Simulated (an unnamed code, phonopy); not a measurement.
**Quasi-harmonic thermodynamics of RbCl (Fm-3m)**

It takes space group Fm-3m (No. 225, cubic). The conventional cell has a = 6.377 Å, b = 6.377 Å, c = 6.377 Å, α = 90.00°, β = 90.00°, γ = 90.00°. Nearest to Rb lie 6 Cl at 3.19 Å. Nearest to Cl lie 6 Rb at 3.19 Å. Farther neighbours and most contacts between anions are not listed.

* method: DFT LDA, scalar-relativistic, plane waves, PAW
* program: the unnamed code and phonopy 4.10.0
* settings of one run: cutoff 487.2 eV, 12×12×12 k-mesh, fixed occupations, search for lower states off, highest temperature 500 K, menu sort converge, 4×4×4 q-mesh, PAW set soft 2
* cost: 7 runs, 29 min in all on 8 threads of Arm Neoverse V2, shared host (the runs of this entry)
* notes: The database entry behind the starting cell differs from later determinations by our own check (about 0.5 % short). The program’s warnings: thermal expansion settings.
* settings of these figures: LDA, 487.2 eV, k 12×12×12, q 4×4×4
* volume expansion coefficient at 298 K: 105.7 1e-6/K
* C_P at 298 K: 25.64 J/mol-atom/K
* entropy at 298 K: 46.49 J/mol-atom/K
* isothermal bulk modulus at 298 K: 17.92 GPa
* Grüneisen parameter at 298 K: 1.559
* volume at 298 K: 33.39 Å³/atom
* principal linear expansion coefficients at 298 K: 35.24, 35.24, 35.24 1e-6/K

Near room temperature RbCl expands by 106 × 10⁻⁶/K in volume by LDA, with C_P = 25.6 J/(mol K) per mole of atoms and B_T = 17.9 GPa. C_P at room temperature is 103 % of the classical 3R an atom; C_V is 98 %, and the rest is expansion work.

[Hosts, paths, dates, database ids (printed as entryN), source tags and the programs' standing remarks are cut or masked in the printed files.]

[A step with changed settings may run another functional than the one named; its input shows which.]
